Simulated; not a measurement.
# AlN (P6_3mc): Cr_Al, q = −1

How does the lattice of AlN (P6_3mc) respond to Cr_Al at charge −1, and which states lie at the filling edge? The model is a cell of 72 host atoms with 1 Al taken out and 1 Cr put in.

Main program and level: unnamed code; plane-wave PAW DFT, r2SCAN; relaxation and single points of a defect supercell at fixed charge in a uniform background.

### Step 1. Set-up

The cell holds 72 atoms: 35 Al, 36 N and 1 Cr. Cell: a = 9.320 Å, b = 9.320 Å, c = 9.956 Å, α = 90.0°, β = 90.0°, γ = 120.0°. It derives from AlN (space group P6_3mc). Nearest the centre at fractional (0.444, 0.556, 0.500): Cr34 at 0.00 Å, N11 at 1.89 Å, N43 at 1.89 Å, N35 at 1.89 Å, N40 at 1.90 Å, Al9 at 3.07 Å, Al13 at 3.07 Å, Al41 at 3.07 Å. The cell carries charge −1.

Structure file:

```xyz
72
Lattice="9.3196 0.0000 0.0000 -4.6598 8.0710 0.0000 0.0000 0.0000 9.9565" Properties=species:S:1:pos:R:3 pbc="T T T"
Al    1.5533    0.8968    2.4852
Al    0.0000    1.7936    4.9743
N     1.5533    0.8968    4.3848
N     0.0000    1.7936    1.8957
Al    1.5533    0.8968    7.4634
Al    0.0000    1.7936    9.9525
N     1.5533    0.8968    9.3631
N     0.0000    1.7936    6.8739
Al    0.0000    3.5871    2.4852
Al   -1.5533    4.4839    4.9743
N     0.0000    3.5871    4.3848
N    -1.5533    4.4839    1.8957
Al    0.0000    3.5871    7.4634
Al   -1.5533    4.4839    9.9525
N     0.0000    3.5871    9.3631
N    -1.5533    4.4839    6.8739
Al   -1.5533    6.2774    2.4852
Al   -3.1065    7.1742    4.9743
N    -1.5533    6.2774    4.3848
N    -3.1065    7.1742    1.8957
Al   -1.5533    6.2774    7.4634
Al   -3.1065    7.1742    9.9525
N    -1.5533    6.2774    9.3631
N    -3.1065    7.1742    6.8739
Al    4.6598    0.8968    2.4852
Al    3.1065    1.7936    4.9743
N     4.6598    0.8968    4.3848
N     3.1065    1.7936    1.8957
Al    4.6598    0.8968    7.4634
Al    3.1065    1.7936    9.9525
N     4.6598    0.8968    9.3631
N     3.1065    1.7936    6.8739
Al    3.1065    3.5871    2.4852
Cr    1.5533    4.4839    4.9743
N     3.1065    3.5871    4.3848
N     1.5533    4.4839    1.8957
Al    3.1065    3.5871    7.4634
Al    1.5533    4.4839    9.9525
N     3.1065    3.5871    9.3631
N     1.5533    4.4839    6.8739
Al    1.5533    6.2774    2.4852
Al    0.0000    7.1742    4.9743
N     1.5533    6.2774    4.3848
N     0.0000    7.1742    1.8957
Al    1.5533    6.2774    7.4634
Al    0.0000    7.1742    9.9525
N     1.5533    6.2774    9.3631
N     0.0000    7.1742    6.8739
Al    7.7663    0.8968    2.4852
Al    6.2130    1.7936    4.9743
N     7.7663    0.8968    4.3848
N     6.2130    1.7936    1.8957
Al    7.7663    0.8968    7.4634
Al    6.2130    1.7936    9.9525
N     7.7663    0.8968    9.3631
N     6.2130    1.7936    6.8739
Al    6.2130    3.5871    2.4852
Al    4.6598    4.4839    4.9743
N     6.2130    3.5871    4.3848
N     4.6598    4.4839    1.8957
Al    6.2130    3.5871    7.4634
Al    4.6598    4.4839    9.9525
N     6.2130    3.5871    9.3631
N     4.6598    4.4839    6.8739
Al    4.6598    6.2774    2.4852
Al    3.1065    7.1742    4.9743
N     4.6598    6.2774    4.3848
N     3.1065    7.1742    1.8957
Al    4.6598    6.2774    7.4634
Al    3.1065    7.1742    9.9525
N     4.6598    6.2774    9.3631
N     3.1065    7.1742    6.8739
```

Screening for the image-charge correction: ε∞ = (4.49, 4.49, 4.72), ε0 = (8.15, 8.15, 9.65), computed on the host (DFPT, PBEsol, on the r2SCAN cell), and a cell off the functional's own equilibrium shifts the ionic part.

The cell's shortest repeat is 9.3 Å.

The total moment is held at 4 μB.

### Step 2. Relaxing the atoms, r2SCAN

Each atom starts 0.05 Å or so off its site in a random direction: a symmetric start keeps its symmetry, and would miss off-centre moves and Jahn–Teller distortions. Forces are taken at one point at (¼, ¼, ¼). The cell holds 1 electron more than the neutral one, with a uniform background that keeps it neutral on the whole. The moment is locked at 4 μB to get this spin state; other moments, where tried, are runs of their own.

File qm1_M4.relax/input.yaml:

```yaml
crystal:
  lattice:
    - [9.31956554, 9.0e-08, 0.0]
    - [-4.65978284, 8.07098046, 0.0]
    - [0.0, 0.0, 9.95647772]
  atoms:
    - { symbol: Al, position: [0.22222222, 0.11111111, 0.24960167] }
    - { symbol: Al, position: [0.11111111, 0.22222222, 0.49960167] }
    - { symbol: "N", position: [0.22222222, 0.11111111, 0.44039833] }
    - { symbol: "N", position: [0.11111111, 0.22222222, 0.19039833] }
    - { symbol: Al, position: [0.22222222, 0.11111111, 0.74960167] }
    - { symbol: Al, position: [0.11111111, 0.22222222, 0.99960167] }
    - { symbol: "N", position: [0.22222222, 0.11111111, 0.94039833] }
    - { symbol: "N", position: [0.11111111, 0.22222222, 0.69039833] }
    - { symbol: Al, position: [0.22222222, 0.44444444, 0.24960167] }
    - { symbol: Al, position: [0.11111111, 0.55555556, 0.49960167] }
    - { symbol: "N", position: [0.22222222, 0.44444444, 0.44039833] }
    - { symbol: "N", position: [0.11111111, 0.55555556, 0.19039833] }
    - { symbol: Al, position: [0.22222222, 0.44444444, 0.74960167] }
    - { symbol: Al, position: [0.11111111, 0.55555556, 0.99960167] }
    - { symbol: "N", position: [0.22222222, 0.44444444, 0.94039833] }
    - { symbol: "N", position: [0.11111111, 0.55555556, 0.69039833] }
    - { symbol: Al, position: [0.22222222, 0.77777778, 0.24960167] }
    - { symbol: Al, position: [0.11111111, 0.88888889, 0.49960167] }
    - { symbol: "N", position: [0.22222222, 0.77777778, 0.44039833] }
    - { symbol: "N", position: [0.11111111, 0.88888889, 0.19039833] }
    - { symbol: Al, position: [0.22222222, 0.77777778, 0.74960167] }
    - { symbol: Al, position: [0.11111111, 0.88888889, 0.99960167] }
    - { symbol: "N", position: [0.22222222, 0.77777778, 0.94039833] }
    - { symbol: "N", position: [0.11111111, 0.88888889, 0.69039833] }
    - { symbol: Al, position: [0.55555556, 0.11111111, 0.24960167] }
    - { symbol: Al, position: [0.44444444, 0.22222222, 0.49960167] }
    - { symbol: "N", position: [0.55555556, 0.11111111, 0.44039833] }
    - { symbol: "N", position: [0.44444444, 0.22222222, 0.19039833] }
    - { symbol: Al, position: [0.55555556, 0.11111111, 0.74960167] }
    - { symbol: Al, position: [0.44444444, 0.22222222, 0.99960167] }
    - { symbol: "N", position: [0.55555556, 0.11111111, 0.94039833] }
    - { symbol: "N", position: [0.44444444, 0.22222222, 0.69039833] }
    - { symbol: Al, position: [0.55555556, 0.44444444, 0.24960167] }
    - { symbol: Cr, position: [0.44444444, 0.55555556, 0.49960167], spin: 4.0 }
    - { symbol: "N", position: [0.55555556, 0.44444444, 0.44039833] }
    - { symbol: "N", position: [0.44444444, 0.55555556, 0.19039833] }
    - { symbol: Al, position: [0.55555556, 0.44444444, 0.74960167] }
    - { symbol: Al, position: [0.44444444, 0.55555556, 0.99960167] }
    - { symbol: "N", position: [0.55555556, 0.44444444, 0.94039833] }
    - { symbol: "N", position: [0.44444444, 0.55555556, 0.69039833] }
    - { symbol: Al, position: [0.55555556, 0.77777778, 0.24960167] }
    - { symbol: Al, position: [0.44444444, 0.88888889, 0.49960167] }
    - { symbol: "N", position: [0.55555556, 0.77777778, 0.44039833] }
    - { symbol: "N", position: [0.44444444, 0.88888889, 0.19039833] }
    - { symbol: Al, position: [0.55555556, 0.77777778, 0.74960167] }
    - { symbol: Al, position: [0.44444444, 0.88888889, 0.99960167] }
    - { symbol: "N", position: [0.55555556, 0.77777778, 0.94039833] }
    - { symbol: "N", position: [0.44444444, 0.88888889, 0.69039833] }
    - { symbol: Al, position: [0.88888889, 0.11111111, 0.24960167] }
    - { symbol: Al, position: [0.77777778, 0.22222222, 0.49960167] }
    - { symbol: "N", position: [0.88888889, 0.11111111, 0.44039833] }
    - { symbol: "N", position: [0.77777778, 0.22222222, 0.19039833] }
    - { symbol: Al, position: [0.88888889, 0.11111111, 0.74960167] }
    - { symbol: Al, position: [0.77777778, 0.22222222, 0.99960167] }
    - { symbol: "N", position: [0.88888889, 0.11111111, 0.94039833] }
    - { symbol: "N", position: [0.77777778, 0.22222222, 0.69039833] }
    - { symbol: Al, position: [0.88888889, 0.44444444, 0.24960167] }
    - { symbol: Al, position: [0.77777778, 0.55555556, 0.49960167] }
    - { symbol: "N", position: [0.88888889, 0.44444444, 0.44039833] }
    - { symbol: "N", position: [0.77777778, 0.55555556, 0.19039833] }
    - { symbol: Al, position: [0.88888889, 0.44444444, 0.74960167] }
    - { symbol: Al, position: [0.77777778, 0.55555556, 0.99960167] }
    - { symbol: "N", position: [0.88888889, 0.44444444, 0.94039833] }
    - { symbol: "N", position: [0.77777778, 0.55555556, 0.69039833] }
    - { symbol: Al, position: [0.88888889, 0.77777778, 0.24960167] }
    - { symbol: Al, position: [0.77777778, 0.88888889, 0.49960167] }
    - { symbol: "N", position: [0.88888889, 0.77777778, 0.44039833] }
    - { symbol: "N", position: [0.77777778, 0.88888889, 0.19039833] }
    - { symbol: Al, position: [0.88888889, 0.77777778, 0.74960167] }
    - { symbol: Al, position: [0.77777778, 0.88888889, 0.99960167] }
    - { symbol: "N", position: [0.88888889, 0.77777778, 0.94039833] }
    - { symbol: "N", position: [0.77777778, 0.88888889, 0.69039833] }
  host:
    repeats: [3, 3, 2]
    atoms:
      - { symbol: Al, position: [0.66666667, 0.33333333, 0.49920333] }
      - { symbol: Al, position: [0.33333333, 0.66666667, 0.99920333] }
      - { symbol: "N", position: [0.66666667, 0.33333333, 0.88079667] }
      - { symbol: "N", position: [0.33333333, 0.66666667, 0.38079667] }
total_charge: -1
basis:
  ecutwfc: 500
  xc_grid: 2
hamiltonian:
  xc: r2scan
  pseudopotentials: { kind: paw, paw: { folder: soft_1 } }
kpoints:
  mp_grid: { grid: [1, 1, 1], shift: [0.25, 0.25, 0.25] }
magnetization:
  spin_polarized: true
  initial_magnetization: 4
  spin_locking: { lock_magnetization: hard }
scf:
  occupations: { method: fixed }
  max_iter: 80
output:
  forces: true
  charged_corrections:
    epsilon: [4.49, 4.49, 4.72]
    static_epsilon: [8.15, 8.15, 9.65]
    defect_position: [0.444444, 0.555556, 0.499602]
relax:
  f_tol: 0.02
  max_steps: 80
  random_displacement: { amplitude: 0.05, seed: 3730 }
checkpoint:
  write: "../qm1_M4.relax.run"
  compress: false
  write_wavefunctions: true
  write_every: 100000
```

Started as:

```bash
dft run input.yaml --threads 4 --pin off --max-ram 15073MiB --backend cpu --events-out ev --progress --plain --runs-dir out
```

Numbers of over 12 decimals in the logs are rounded to 6 here.

What it wrote:

```text
[... repeated set-up lines and file paths are left out, and long positions are rounded to six places ...]
Warning: This run holds its total moment fixed (magnetization.spin_locking.lock_magnetization: hard) and mixes its density by anderson or broyden (scf.mixing.algorithm, typed or taken by auto). [...]
Engine: dft, aarch64-unknown-linux-gnu
Pseudopotentials: kind: paw
Pseudopotential: Al, paw, valence charge 3, recommended cutoff 500 eV (meta_gga), soft_1/Al.paw
Pseudopotential: N, paw, valence charge 5, recommended cutoff 500 eV (meta_gga), soft_1/N.paw
Pseudopotential: Cr, paw, valence charge 14, recommended cutoff 500 eV (meta_gga), soft_1/Cr.paw
Functional definition: r2SCAN
  parameter k0 = 0.174
  parameter k1 = 0.065
  parameter a1 = 4.9479
  exchange = r2scan_x(k0 = k0, k1 = k1, a1 = a1)
  correlation = r2scan_c
Crystal: 72 atoms, lattice volume = 748.907 Å³
Basis set: ecut = 500 eV, 18913 PW (Γ), exchange–correlation on 144×144×150 points (8 copies of the dense FFT grid, shifted against one another)
Bands: 224, of which v1, the nominal top of the filled ones, is band 150 counted from 1 (149 counted from 0)
Symmetry: 1 space group operations
k-points: 1
Non-local potential: Al, projectors of the file, l = 0: 2, l = 1: 2, l = 2: 1
Non-local potential: N, projectors of the file, l = 0: 2, l = 1: 2, l = 2: 1
Non-local potential: Cr, projectors of the file, l = 0: 3, l = 1: 2, l = 2: 3, l = 3: 1
PAW form: soft (Blöchl's): semilocal exchange-correlation on the pseudo side does not see the compensation charge
PAW frozen core: Al, regenerated for the run's functional (the file was generated under x = pbe(κ = 0.804, μ = 0.219515), c = pbe(β = 0.066725))
PAW frozen core: N, regenerated for the run's functional (the file was generated under x = pbe(κ = 0.804, μ = 0.219515), c = pbe(β = 0.066725))
PAW frozen core: Cr, regenerated for the run's functional (the file was generated under x = pbe(κ = 0.804, μ = 0.219515), c = pbe(β = 0.066725))
PAW one-centre angular grid: Al, 302 points (default); XC on 160 Gauss nodes
PAW one-centre angular grid: N, 302 points (default); XC on 160 Gauss nodes
PAW one-centre angular grid: Cr, 590 points (default); XC on 160 Gauss nodes
Initial density: superposition of atomic densities (chi_scale 0.1, normalization cell, long waves kept (reshape's long-wave potential 0.30 eV rms))
Starting moments: Σ|m| = 4 μB on 1 of 72 sites
Initial wavefunctions: pseudopotential atomic-orbital guess
Functional: x = r2scan, c = r2scan; τ floored in thin density (d = 2e-4 eV/Å³)
SCF iter   1: F=—  HF=-36286.243932 eV  |F-HF|=—  |Δ(HF+E_count)|=         —  Δρ=6.66e-2 (↑6.55e-2 ↓6.66e-2)  dr2=1.64e2  dr2_τ=4.72e0  dr2_m=4.46e-1  M=4.000 μB ∫|m|=4.156 μB  β_m=1.20  ethr=3.10e-3  ⟨swp⟩=5.5  Hψ=1459  notcnv=0  defer=140
preconditioner: auto → Resta (q_TF=auto, 2.342 Å⁻¹)  ε∞=3.4  [insulator: Δε(μ)=0.156 eV  Ē_g=14.993 eV  n_scr=162 (ndim 8)  ℏωp=23.2 eV  f_vac=0.000  ε∞_Penn≈3.4]
spin=Collinear: Resta preconditioning applied to the charge; magnetization (m = ρ↑ − ρ↓) channel mixes plain (no charge-response kernel on spin).
SCF iter   2: F=—  HF=-36255.570041 eV  |F-HF|=—  |Δ(HF+E_count)|=    3.07e1  Δρ=3.47e-2 (↑3.43e-2 ↓3.47e-2)  dr2=4.53e1  dr2_τ=3.50e-1  dr2_m=7.78e-2  M=4.000 μB ∫|m|=4.177 μB  β_m=1.20  ethr=3.10e-3  ⟨swp⟩=3.0  Hψ=782  notcnv=0  defer=142  κ⁻¹=1.0e0(r=1)
SCF iter   3: F=—  HF=-36251.382695 eV  |F-HF|=—  |Δ(HF+E_count)|=    4.19e0  Δρ=1.76e-2 (↑1.76e-2 ↓1.76e-2)  dr2=5.88e0  dr2_τ=6.13e-2  dr2_m=2.81e-3  M=4.000 μB ∫|m|=4.236 μB  β_m=1.20  ethr=3.10e-3  ⟨swp⟩=3.0  Hψ=928  notcnv=0  defer=141  κ⁻¹=6.2e-2(r=2)
SCF iter   4: F=—  HF=-36252.010106 eV  |F-HF|=—  |Δ(HF+E_count)|=   6.27e-1  Δρ=1.17e-2 (↑1.16e-2 ↓1.17e-2)  dr2=2.06e0  dr2_τ=2.98e-2  dr2_m=2.75e-3  M=4.000 μB ∫|m|=4.238 μB  β_m=1.20  ethr=1.96e-3  ⟨swp⟩=2.0  Hψ=400  notcnv=0  defer=138  κ⁻¹=7.9e-3(r=3)
SCF iter   5: F=—  HF=-36252.192633 eV  |F-HF|=—  |Δ(HF+E_count)|=   1.83e-1  Δρ=2.98e-3 (↑2.98e-3 ↓2.85e-3)  dr2=1.11e-1  dr2_τ=2.57e-3  dr2_m=1.41e-2  M=4.000 μB ∫|m|=4.207 μB  β_m=1.20  ethr=6.88e-4  ⟨swp⟩=2.5  Hψ=618  notcnv=0  defer=141  κ⁻¹=2.1e-3(r=4)
SCF iter   6: F=—  HF=-36252.219937 eV  |F-HF|=—  |Δ(HF+E_count)|=   2.73e-2  Δρ=9.83e-4 (↑9.69e-4 ↓9.83e-4)  dr2=1.71e-2  dr2_τ=3.23e-4  dr2_m=1.01e-4  M=4.000 μB ∫|m|=4.196 μB  β_m=1.20  ethr=3.71e-5  ⟨swp⟩=2.0  Hψ=690  notcnv=0  defer=144  κ⁻¹=4.1e-4(r=5)
SCF iter   7: F=—  HF=-36252.222045 eV  |F-HF|=—  |Δ(HF+E_count)|=   2.11e-3  Δρ=6.95e-4 (↑6.94e-4 ↓6.95e-4)  dr2=7.27e-3  dr2_τ=1.47e-4  dr2_m=2.23e-5  M=4.000 μB ∫|m|=4.195 μB  β_m=1.20  ethr=5.70e-6  ⟨swp⟩=2.5  Hψ=319  notcnv=0  defer=144  κ⁻¹=2.7e-5(r=6)
SCF iter   8: F=—  HF=-36252.222295 eV  |F-HF|=—  |Δ(HF+E_count)|=   2.50e-4  Δρ=2.12e-4 (↑2.12e-4 ↓1.94e-4)  dr2=7.50e-4  dr2_τ=1.00e-5  dr2_m=1.85e-5  M=4.000 μB ∫|m|=4.192 μB  β_m=1.20  ethr=2.42e-6  ⟨swp⟩=2.5  Hψ=685  notcnv=0  defer=144  κ⁻¹=2.9e-6(r=7)
SCF iter   9: F=—  HF=-36252.222550 eV  |F-HF|=—  |Δ(HF+E_count)|=   2.55e-4  Δρ=8.21e-5 (↑8.21e-5 ↓7.89e-5)  dr2=1.66e-4  dr2_τ=1.73e-6  dr2_m=1.09e-6  M=4.000 μB ∫|m|=4.193 μB  β_m=1.20  ethr=2.50e-7  ⟨swp⟩=2.0  Hψ=609  notcnv=0  defer=144  κ⁻¹=1.5e-6(r=8)
[...]
relax step   7: F+E_penalty+E_count = -36255.27031261 eV  Δ(F+E_penalty+E_count) = -5.288e-4 eV  max|allowed force component| = 1.644e-2 eV/Å  Δτ_max = 0.0210 Å  (10 SCF iters, accepted)
NSCF: frozen V_eff on 1 k-points
the band table was solved once a step of the walk had ended and its energy, with any forces and stress, was formed, with the checks that follow a solve (2401 applications of the Hamiltonian). They found nothing against the state; [...]
iter 1 solved again at ethr=1.69e-11 eV; its pass at ethr=3.10e-3 eV (dr2=5.08e-8 eV) is discarded
SCF iter   1: F=—  HF=-36255.270313 eV  |F-HF|=—  |Δ(HF+E_count)|=         —  Δρ=2.25e-6 (↑2.25e-6 ↓1.98e-6)  dr2=5.08e-8  dr2_τ=1.15e-9  dr2_m=8.66e-10  M=4.000 μB ∫|m|=4.199 μB  β_m=1.20  ethr=1.69e-11  ⟨swp⟩=1.0  Hψ=1246  notcnv=0
SCF iter   2: F=-36255.270313 eV  HF=-36255.270313 eV  |F-HF|=3.22e-8  |Δ(HF+E_count)|=   2.54e-8  Δρ=1.78e-6 (↑1.78e-6 ↓1.54e-6)  dr2=3.29e-8  dr2_τ=6.25e-10  dr2_m=2.46e-10  M=4.000 μB ∫|m|=4.199 μB  ethr=1.69e-11  ⟨swp⟩=3.0  Hψ=761  notcnv=0
SCF 8 converged in 2 iterations: F = -36255.270313 eV  dr2 = 3.29e-8
NSCF: frozen V_eff on 1 k-points
the band table was solved once a step of the walk had ended and its energy, with any forces and stress, was formed, with the checks that follow a solve (1598 applications of the Hamiltonian). They found nothing against the state; [...]
SCF converged after 2 iterations
Stability not checked: this state was not tested for a lower state beside it, because the mixer in use, unlike msr1, does not test its closes by its own steps (another_mixer; see scf.mixing.algorithm and scf.lower_state_search)
Magnetization: 4.0000 μB (152.0000 up, 148.0000 down)
Absolute magnetization: 4.2011 μB (∫|ρ↑−ρ↓|, with the PAW one-centre terms)
Spin contamination: 0.0286 ħ² per cell (⟨S²⟩ above its minimum at these occupations)
Per-site moments (μB) at R_I (Å): [(6.407925301125966e-5, 0.777399), (0.00349161, 0.755378), (0.00238405, 0.776626), [... 69 left out ...]
Free energy (F): -36255.270313 eV
Harris-Foulkes:  -36255.270313 eV  (|F-HF|=3.22e-8)
Internal energy: -36255.270313 eV  (E = F + TS)
E sigma→0 (E₀):  -36255.270313 eV
Fermi energy:    10.109640 (↑ 10.109640, ↓ 6.899809) eV
--- Per-component energies (eV) ---
  E_band       = 157.054209
  E_kinetic    = 5974.641381
  E_local      = -9995.344322  (includes V_loc(G=0)·N_el)
  E_nonlocal   = 1616.207844
  E_hartree    = 3944.228105
  E_xc         = -3552.072507
  E_vxc        = -4388.581255  (∫ρ·V_xc dr)
  E_paw        = -22541.081366  (= ΣΔE_a)
  E_vpaw       = -1175.222624  (= ΣTr[D̂ρ^β])
  E_aug_tail   = 0.000660  (compensation charges beyond the density's cutoff)
  E_vtau       = 236.896754  (kinetic-family band-sum trace: ∫τ·v_τ [+ j·A + Jᵃ·Aᵃ] dr)
  E_ewald      = -11698.409665
  E_core_change = -3.440443  (= ΣΔE_core)
  E_smearing   = -0.000000  (= −TS)
  E_closure    = -0.000000  (closes the sum)
  E_deformation_potential = -17.347536  (in the stress; not in F)
  Σ components = -36255.270313   (vs F -36255.270313, Δ=0.00e0)
--- Forces (eV/Å), atoms counted from 1 ---
  atom   1  Al    -0.00312630    -0.00064740     0.00061414
  atom   2  Al     0.00078398     0.00531633    -0.00132226
  [... 6 atoms left out ...]
  atom   9  Al    -0.00945349     0.00075997     0.00617559
  [... 1 atom left out ...]
  atom  11  N     -0.00166610    -0.01632154     0.00412829
  [... 1 atom left out ...]
  atom  13  Al    -0.00869687     0.00195439     0.00033665
  [... 20 atoms left out ...]
  atom  34  Cr    -0.00424294    -0.00210977    -0.00698003
  atom  35  N     -0.00842898     0.00764937    -0.00864067
  [... 1 atom left out ...]
  atom  37  Al    -0.00758156     0.00145598     0.00006321
  [... 2 atoms left out ...]
  atom  40  N      0.00500235     0.00156936     0.00158173
  atom  41  Al    -0.00596604     0.00543822     0.00530139
  [... 1 atom left out ...]
  atom  43  N      0.01515406     0.00649067    -0.00088641
  [... 1 atom left out ...]
  atom  45  Al    -0.00849007     0.00283718     0.00050305
  [... 27 atoms left out ...]
  max |Σ_I F_I| component: 7.57e-3 eV/Å
--- Charged-cell corrections in eV (Makov–Payne, q = -1.000 e, ε = [8.150, 8.150, 9.650]) ---
  F (periodic)     = -36255.270313  (uncorrected; the corrections below are reported, never added to it)
  E_corr1          = +0.262777  (monopole, q²α_M/2ε̄L, of the cell on which ε is isotropic)
  F Makov-Payne    = -36255.007535  (F + E_corr1; no measured alignment; for a localised charge, not one spread in a band: unchecked)
  no potential alignment in this run, which stands beside a crystal: run the host's input off dft write-host-input, and read the two finished runs by dft place-levels (neither reads a slab, a wire or a sheet, whose cell leaves a vacuum)
--- Band table (eV) ---
  k-point 0 ↑: bands = ["-65.4865", "-35.7484", "-35.7131", "-35.7045", [... 216 left out ...] "17.8999", "17.9972", "18.0630", "18.1327"]
  k-point 0 ↓: bands = ["-61.1336", "-32.1289", "-30.9765", "-30.9522", [... 216 left out ...] "17.9825", "18.0379", "18.1362", "18.2909"]
--- Relaxed structure (7 steps of the walk, 6 accepted, 0 SCFs on fresh bases) ---
  F+E_penalty+E_count = -36255.27031261 eV   max|allowed force component| = 1.644e-2 eV/Å
  atoms:
    - { symbol: Al, position: [0.222101, 0.110276, 0.250051] }
    - { symbol: Al, position: [0.110964, 0.221968, 0.499631] }
    [... 6 atoms left out ...]
    - { symbol: Al, position: [0.219206, 0.442023, 0.249965] }
    [... 1 atom left out ...]
    - { symbol: N, position: [0.202670, 0.433947, 0.435436] }
    [... 1 atom left out ...]
    - { symbol: Al, position: [0.222177, 0.443670, 0.750665] }
    [... 20 atoms left out ...]
    - { symbol: Cr, position: [0.443989, 0.555028, 0.500288] }
    - { symbol: N, position: [0.564613, 0.434206, 0.435393] }
    [... 1 atom left out ...]
    - { symbol: Al, position: [0.555242, 0.443675, 0.750674] }
    [... 2 atoms left out ...]
    - { symbol: N, position: [0.444315, 0.554571, 0.702690] }
    - { symbol: Al, position: [0.556933, 0.779746, 0.249972] }
    [... 1 atom left out ...]
    - { symbol: N, position: [0.565050, 0.796350, 0.435436] }
    [... 1 atom left out ...]
    - { symbol: Al, position: [0.555267, 0.776747, 0.750662] }
    [... 27 atoms left out ...]
```

It took 4.2 min on 4 threads of Arm Neoverse V1, shared host; peak memory 2.8 GiB.

(Continued in part 2 of 2.)

[Logs are printed without paths, hosts, clocks, repeated set-up lines and the standing remarks that a program may print on its own settings, such as how far it seeks lower states.]

[Hosts, paths, dates, database ids (printed as entryN), source tags and the programs' standing remarks are cut or masked in the printed files.]

[A defect's name tells the site on which it was built; relaxed atoms can leave that site.]

[For some hosts the program warned that the k-mesh of the response run may be too coarse for force constants and the static dielectric constant; such warnings are not shown here.]
